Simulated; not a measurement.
Consider GdGe2Pd2, space group I4/mmm.

```xyz
10
Lattice="-2.1271 2.1271 5.0799 2.1271 -2.1271 5.0799 4.2542 4.2542 -10.1597" Properties=species:S:1:pos:R:3 pbc="T T T"
Gd    0.0000    0.0000    0.0000
Gd    2.1271    2.1271   -5.0799
Ge    0.0000    0.0000    6.2981
Ge    2.1271    2.1271    1.2183
Ge    0.0000    0.0000    3.8616
Ge    2.1271    2.1271   -1.2183
Pd    2.1271    0.0000    2.5399
Pd    4.2542    2.1271   -2.5399
Pd    0.0000    2.1271    2.5399
Pd    2.1271    4.2542   -2.5399
```

Computed with an electronic-structure code: LDA with U = 6 eV on Gd f; plane-wave spin-polarised DFT, collinear, default PAW files, self-consistent single point. Settings: cutoff 420 eV, 14×14×7 k-mesh, Fermi-Dirac occupations, smearing width 0.1 eV, search for lower states off, initial order antiferro q=(0,0,1/2) +-, supercell matrix ([1, 0, 0], [0, 1, 0], [0, 0, 2]), start orbitals atoms, PAW set soft 2, starting moments 7 -7 0 0 0 0 0 0 0 0 μB. Functional: LDA with U = 6 eV on Gd f. The cell is a computed entry of a database, at its computed volume; whether it is the phase that this substance takes at low temperature was not checked, so the results belong to this structure alone. The program's own search for lower states was off in the run that this rests on. The 4f shell is half filled, so it carries no orbital moment to first order.

Question: What does the calculation give for the site moment?

By Hund's rule a half-filled 4f shell holds seven parallel spins, so Gd carries about 7 μB. Opposed moments of equal size cancel, so the cell has no net moment. Symmetry leaves 3 kinds of site among the 10 atoms, and equivalent atoms carry values of equal size. Of the site moment by atom, the largest in size is 7.11 μB, on Gd1.

Site moment by atom:

```csv
atom,site moment (μB)
Gd1,7.11
Gd2,-7.11
Ge3,0.00
Ge4,0.00
Ge5,0.00
Ge6,0.00
Pd7,0.00
Pd8,0.00
Pd9,0.00
Pd10,0.00
```

Cost of the run (SCF, LDA+U, spin-polarised, GdGe2Pd2, 10 atoms, k-mesh 14×14×7, cutoff 420 eV): 2.2 min of wall time on 4 threads of Arm Neoverse V2, shared host.

[Logs and program files are shortened in this print: banners, set-up blocks, solver, clock and traceback lines can be left out without a mark of their own.]

[Logs are printed without paths, hosts, clocks, repeated set-up lines and the standing remarks that a program may print on its own settings, such as how far it seeks lower states.]

[Hosts, paths, dates, database ids (printed as entryN), source tags and the programs' standing remarks are cut or masked in the printed files.]

[Where a cell is said to come from a database of computed structures, the database is the Materials Project.]
